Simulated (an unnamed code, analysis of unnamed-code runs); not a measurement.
**monolayer VPO5 with V_P**

Question: what does V_P cost in monolayer VPO5, which spin state does it take, and where do its states lie against the vacuum level? Model: a cell of 56 host atoms with 1 P taken out and 1 V put in, with vacuum above and below.

Calculated with the unnamed code; plane-wave PAW DFT, PBE; supercells relaxed in a periodic cell with vacuum, the primitive cell and the final single points with the Coulomb interaction cut along the normal.

**1. Starting point**

The cell holds 56 atoms: 9 V, 7 P and 40 O. Cell: a = 12.440 Å, b = 12.439 Å, c = 31.000 Å, α = 90.0°, β = 90.0°, γ = 90.0°. It derives from VPO5 (VPO5 monolayer (from C2/m)), repeated 2×2×1. Vacuum lies along c. Nearest the centre at fractional (0.253, 0.500, 0.500): V17 at 0.00 Å, O23 at 1.55 Å, O20 at 1.55 Å, O21 at 1.55 Å, O8 at 1.55 Å, V2 at 3.15 Å, V16 at 3.15 Å, V43 at 3.15 Å.

Structure file:

```xyz
56
Lattice="12.4405 0.0000 0.0000 0.0000 12.4390 0.0000 0.0000 0.0000 31.0000" Properties=species:S:1:pos:R:3
V     0.0314    0.0000   15.9797
V     3.1419    3.1098   15.0203
P     3.1416    0.0000   15.4998
P     0.0316    3.1098   15.5002
O     6.2514    0.0000   14.4177
O     4.3933    0.0000   16.4197
O     3.1418    1.2517   14.5800
O     3.1418    4.9678   14.5800
O     1.8897    0.0000   16.4194
O     3.1420    3.1098   16.5823
O     5.0001    3.1098   14.5803
O     6.2517    1.8580   16.4200
O     6.2517    4.3615   16.4200
O     1.2835    3.1098   14.5806
V     0.0314    6.2195   15.9797
V     3.1419    9.3293   15.0203
V     3.1416    6.2195   15.4998
P     0.0316    9.3293   15.5002
O     6.2514    6.2195   14.4177
O     4.3933    6.2195   16.4197
O     3.1418    7.4712   14.5800
O     3.1418   11.1873   14.5800
O     1.8897    6.2195   16.4194
O     3.1420    9.3293   16.5823
O     5.0001    9.3293   14.5803
O     6.2517    8.0775   16.4200
O     6.2517   10.5810   16.4200
O     1.2835    9.3293   14.5806
V     6.2516    0.0000   15.9797
V     9.3621    3.1098   15.0203
P     9.3618    0.0000   15.4998
P     6.2518    3.1098   15.5002
O    12.4717    0.0000   14.4177
O    10.6136    0.0000   16.4197
O     9.3620    1.2517   14.5800
O     9.3620    4.9678   14.5800
O     8.1100    0.0000   16.4194
O     9.3623    3.1098   16.5823
O    11.2204    3.1098   14.5803
O    12.4719    1.8580   16.4200
O    12.4719    4.3615   16.4200
O     7.5037    3.1098   14.5806
V     6.2516    6.2195   15.9797
V     9.3621    9.3293   15.0203
P     9.3618    6.2195   15.4998
P     6.2518    9.3293   15.5002
O    12.4717    6.2195   14.4177
O    10.6136    6.2195   16.4197
O     9.3620    7.4712   14.5800
O     9.3620   11.1873   14.5800
O     8.1100    6.2195   16.4194
O     9.3623    9.3293   16.5823
O    11.2204    9.3293   14.5803
O    12.4719    8.0775   16.4200
O    12.4719   10.5810   16.4200
O     7.5037    9.3293   14.5806
```

The cell's shortest repeat is 12.4 Å.

**2. The perfect sheet**

One layer is cut from the bulk crystal and relaxed, atoms and in-plane cell, with the Coulomb interaction cut along the normal so that the layer doesn't feel its images.

The input, cell/input.yaml:

```yaml
crystal:
  lattice:
    - [6.204993, 0.0, 0.0]
    - [0.0, 6.197547, 0.0]
    - [0.0, 0.0, 26.136177]
  atoms:
    - { symbol: V, position: [0.0, 0.0, 0.521262] }
    - { symbol: V, position: [0.5101417, 0.5, 0.478738] }
    - { symbol: P, position: [0.5083448, 0.0, 0.5013576] }
    - { symbol: P, position: [0.0017969, 0.5, 0.4986424] }
    - { symbol: O, position: [0.9857739, 0.0, 0.4610809] }
    - { symbol: O, position: [0.6936427, 0.0, 0.5408663] }
    - { symbol: O, position: [0.5203931, 0.199114, 0.4669164] }
    - { symbol: O, position: [0.5203931, 0.800886, 0.4669164] }
    - { symbol: O, position: [0.2964312, 0.0, 0.5314812] }
    - { symbol: O, position: [0.5243678, 0.5, 0.5389191] }
    - { symbol: O, position: [0.816499, 0.5, 0.4591337] }
    - { symbol: O, position: [0.9897486, 0.300886, 0.5330836] }
    - { symbol: O, position: [0.9897486, 0.699114, 0.5330836] }
    - { symbol: O, position: [0.2137105, 0.5, 0.4685188] }
  periodic: [true, true, false]
basis:
  ecutwfc: 420
  xc_grid: 2
hamiltonian:
  xc: pbe
  pseudopotentials: { kind: paw, paw: { folder: soft_1 } }
kpoints:
  mp_grid: { grid: [6, 6, 1] }
scf:
  occupations: { method: fermi_dirac, width: 0.02 }
  max_iter: 100
relax:
  f_tol: 0.005
  max_steps: 60
  cell: {}
output:
  forces: true
checkpoint:
  write: "../cell.run"
  compress: false
  write_wavefunctions: false
  write_every: 100000
```

Command:

```sh
$ dft run input.yaml --threads 32 --pin off --max-ram 84787MiB --backend cuda --events-out ev --progress --plain --runs-dir out --max-vram 78GiB
```

Numbers of over 12 decimals in the logs are rounded to 6 here.

Log:

```text
Warning: crystal.periodic: the lattice vector that does not repeat stood 0.000° off the slab's normal, 26.136 Å along it as the deck builds it. The run solves the slab on a vector along the normal, 28 [...]
crystal.periodic: the lattice vector that does not repeat stood 0.000° off the slab's normal, 26.136 Å along it as the deck builds it. The run solves the slab on a vector along the normal, 28.072 Å lo [...]
Engine: dft, aarch64-unknown-linux-gnu
[...]
Pseudopotential: V, paw, valence charge 13, recommended cutoff 420 eV (normal), soft_1/V.paw
[...]
SCF 1 converged in 13 iterations: F = -13016.745331 eV  dr2 = 4.12e-8
[...]
relax step   2: F+E_penalty+E_count = -13016.89298714 eV  Δ(F+E_penalty+E_count) = -1.477e-1 eV  max|allowed force component| = 8.377e-1 eV/Å  Δτ_max = 0.0339 Å  P = +0.981 N/m  Ω = 1084.264 Å³  energ [...]
[...]
SCF 4 converged in 7 iterations: F = -13017.018737 eV  dr2 = 5.78e-7
[...]
SCF 7 converged in 8 iterations: F = -13017.026606 eV  dr2 = 4.54e-10
[...]
relax step   8: F+E_penalty+E_count = -13017.02975659 eV  Δ(F+E_penalty+E_count) = -3.151e-3 eV  max|allowed force component| = 5.618e-4 eV/Å  Δτ_max = 0.0000 Å  P = +0.021 N/m  Ω = 1086.031 Å³  fix = [...]
[...]
--- 2D stress c σ (N/m, compression-positive) ---
[...]
P = ½ c Tr σ = 0.0208 N/m
--- Band table (eV; the first three rows and the last of 16) ---
[...]
--- Relaxed structure (7 steps of the walk, 7 accepted, 1 SCFs on fresh bases) ---
[...]
```

Run time: 8.7 s. Hardware: 1 × NVIDIA GB200 with 32 threads of Arm Neoverse V2, shared host; peak memory 1.3 GiB.

The in-plane vectors went from 6.205 and 6.198 Å, as in the bulk, to 6.220 and 6.220 Å; the layer is 2.16 Å thick between its outer atoms.

**3. Does the sheet stay flat and symmetric?**

The defect-free supercell is relaxed from atoms displaced by 0.08 Å at random. A buckling or a charge-density wave of the sheet itself would otherwise be counted to the defect.

The input, pristine.relax/input.yaml:

```yaml
crystal:
  lattice:
    - [12.4404752074, 0.0, 0.0]
    - [0.0, 12.4390290823, 0.0]
    - [0.0, 0.0, 14.0]
  atoms:
    - { symbol: V, position: [0.0025201716, 0.0, 0.5342649193] }
    - { symbol: V, position: [0.2525506784, 0.25, 0.4657350807] }
    - { symbol: P, position: [0.2525313675, 0.0, 0.4999889828] }
    - { symbol: P, position: [0.0025394825, 0.25, 0.5000110172] }
[... 46 atom lines left out ...]
    - { symbol: O, position: [0.6519010297, 0.5, 0.5656688416] }
    - { symbol: O, position: [0.7525642176, 0.75, 0.5773089258] }
    - { symbol: O, position: [0.901924003, 0.75, 0.4343070451] }
    - { symbol: O, position: [1.0025273847, 0.649370476, 0.5657135544] }
    - { symbol: O, position: [1.0025273847, 0.850629524, 0.5657135544] }
    - { symbol: O, position: [0.6031698203, 0.75, 0.4343311584] }
basis:
  ecutwfc: 420
  xc_grid: 2
hamiltonian:
  xc: pbe
  pseudopotentials: { kind: paw, paw: { folder: soft_1 } }
kpoints:
  mp_grid: { grid: [1, 1, 1] }
scf:
  occupations: { method: fermi_dirac, width: 0.01 }
  max_iter: 100
output:
  forces: true
relax:
  f_tol: 0.015
  max_steps: 100
  random_displacement: { amplitude: 0.08, seed: 9324 }
```

Log:

```text
[...]
Crystal: 56 atoms, lattice volume = 2166.464 Å³
Basis set: ecut = 420 eV, 42335 PW (Γ), exchange–correlation on 180×180×192 points (8 copies of the dense FFT grid, shifted against one another)
Bands: 248, of which v1, the nominal top of the filled ones, is band 192 counted from 1 (191 counted from 0)
[...]
k-points: 1
[...]
SCF 1 converged in 18 iterations: F = -52062.831971 eV  dr2 = 5.48e-6
[...]
relax step   1: F+E_penalty+E_count = -52062.83197137 eV  Δ(F+E_penalty+E_count) = +0.000e0 eV  max|allowed force component| = 9.653e0 eV/Å  Δτ_max = 0.0000 Å  (18 SCF iters, dr2 threshold 5.63e-6 eV, [...]
[...]
SCF 2 converged in 9 iterations: F = -52066.092620 eV  dr2 = 3.33e-5
[...]
SCF 4 converged in 9 iterations: F = -52067.863579 eV  dr2 = 1.39e-5
[...]
SCF 5 converged in 11 iterations: F = -52067.865900 eV  dr2 = 4.44e-8
relax step   5: F+E_penalty+E_count = -52067.86589952 eV  Δ(F+E_penalty+E_count) = -2.321e-3 eV  max|allowed force component| = 4.262e-3 eV/Å  Δτ_max = 0.0229 Å  (11 SCF iters, accepted)
SCF converged after 11 iterations
[...]
```

Run time: 3.6 s. Hardware: 1 × NVIDIA GB200 with 32 threads; peak memory 1.4 GiB; 15 s of CPU time.

At the zone centre alone the symmetric supercell lies within 5 meV an atom of the primitive cell's dense mesh.

It ends 0.002 eV below the symmetric cell, so the symmetric sheet is kept as the host.

**4. Band edges against the vacuum level**

With the interaction cut along the normal, the potential far from the sheet is the zero of energy, so band edges and defect states of different cells share one scale, as long as a cell has no dipole along the normal.

The input, host/input.yaml:

```yaml
crystal:
  lattice:
    - [6.2202376037, 0.0, 0.0]
    - [0.0, 6.2195145412, 0.0]
    - [0.0, 0.0, 31.0]
  atoms:
    - { symbol: V, position: [0.0050403432, 0.0, 0.5154744797] }
    - { symbol: V, position: [0.5051013568, 0.5, 0.4845255203] }
    - { symbol: P, position: [0.505062735, 0.0, 0.4999950245] }
    - { symbol: P, position: [0.005078965, 0.5, 0.5000049755] }
    - { symbol: O, position: [1.0050132647, 0.0, 0.4650862916] }
    - { symbol: O, position: [0.706293694, 0.0, 0.5296677861] }
    - { symbol: O, position: [0.5050869306, 0.201259048, 0.4703229109] }
    - { symbol: O, position: [0.5050869306, 0.798740952, 0.4703229109] }
    - { symbol: O, position: [0.3038020595, 0.0, 0.5296568962] }
    - { symbol: O, position: [0.5051284353, 0.5, 0.5349137084] }
    - { symbol: O, position: [0.803848006, 0.5, 0.4703322139] }
    - { symbol: O, position: [1.0050547694, 0.298740952, 0.5296770891] }
    - { symbol: O, position: [1.0050547694, 0.701259048, 0.5296770891] }
    - { symbol: O, position: [0.2063396405, 0.5, 0.4703431038] }
  periodic: [true, true, false]
basis:
  ecutwfc: 420
  xc_grid: 2
hamiltonian:
  xc: pbe
  pseudopotentials: { kind: paw, paw: { folder: soft_1 } }
kpoints:
  mp_grid: { grid: [2, 2, 1] }
  band_path: { path: [VBM, CBM], npoints: 1 }
scf:
  occupations: { method: fixed }
  max_iter: 100
output:
  forces: true
  eigenvalues: true
  write_potential: true
  volumetric_format: npy
```

Log:

```text
[...]
Crystal: 14 atoms, lattice volume = 1199.293 Å³
Basis set: ecut = 420 eV, 23499 PW (Γ), exchange–correlation on 90×90×432 points (8 copies of the dense FFT grid, shifted against one another)
Bands: 62, of which v1, the nominal top of the filled ones, is band 48 counted from 1 (47 counted from 0)
[...]
k-points: 4
[...]
SCF iter  14: F=—  HF=-13016.966470 eV  |F-HF|=—  |Δ(HF+E_count)|=   9.73e-9  Δρ=3.26e-6  dr2=1.09e-7  ethr=1.04e-10  ⟨swp⟩=30.8  Hψ=3084  notcnv=0
SCF iter  15: F=-13016.966470 eV  HF=-13016.966470 eV  |F-HF|=5.26e-9  |Δ(HF+E_count)|=   1.58e-8  Δρ=1.19e-6  dr2=9.57e-9  ethr=1.04e-10  ⟨swp⟩=14.0  Hψ=2407  notcnv=0
SCF 1 converged in 15 iterations: F = -13016.966470 eV  dr2 = 9.57e-9
[...]
WARN: The output density's exchange-correlation potential varies sharply where the density is thin. Do not read a vacuum level from v_tot or v_xc, or from such a field of the output density. On a cell [...]
SCF converged after 15 iterations
Free energy (F): -13016.966470 eV
[...]
Fermi energy:    -7.664692 eV
[...]
--- Forces (eV/Å), atoms counted from 1 ---
[...]
--- Band table (eV) ---
[...]
```

The job ended after 2.8 s (1 × NVIDIA GB200 with 32 threads; peak memory 1.6 GiB; 16 s of CPU time).

No search for the edges ended, so they are those of this mesh alone, and the true gap can be smaller. The valence top lies 7.66 eV and the conduction bottom 6.05 eV below the vacuum level: a gap of 1.61 eV.

(Continued in part 2 of 2.)

[Logs are printed without paths, hosts, clocks, repeated set-up lines and the standing remarks that a program may print on its own settings, such as how far it seeks lower states.]

[Hosts, paths, dates, database ids (printed as entryN), source tags and the programs' standing remarks are cut or masked in the printed files.]

[Maps of the electrostatic potential energy from the unnamed code leave out the sawtooth potential of an applied field or a dipole correction, so their vacuum need not be flat.]
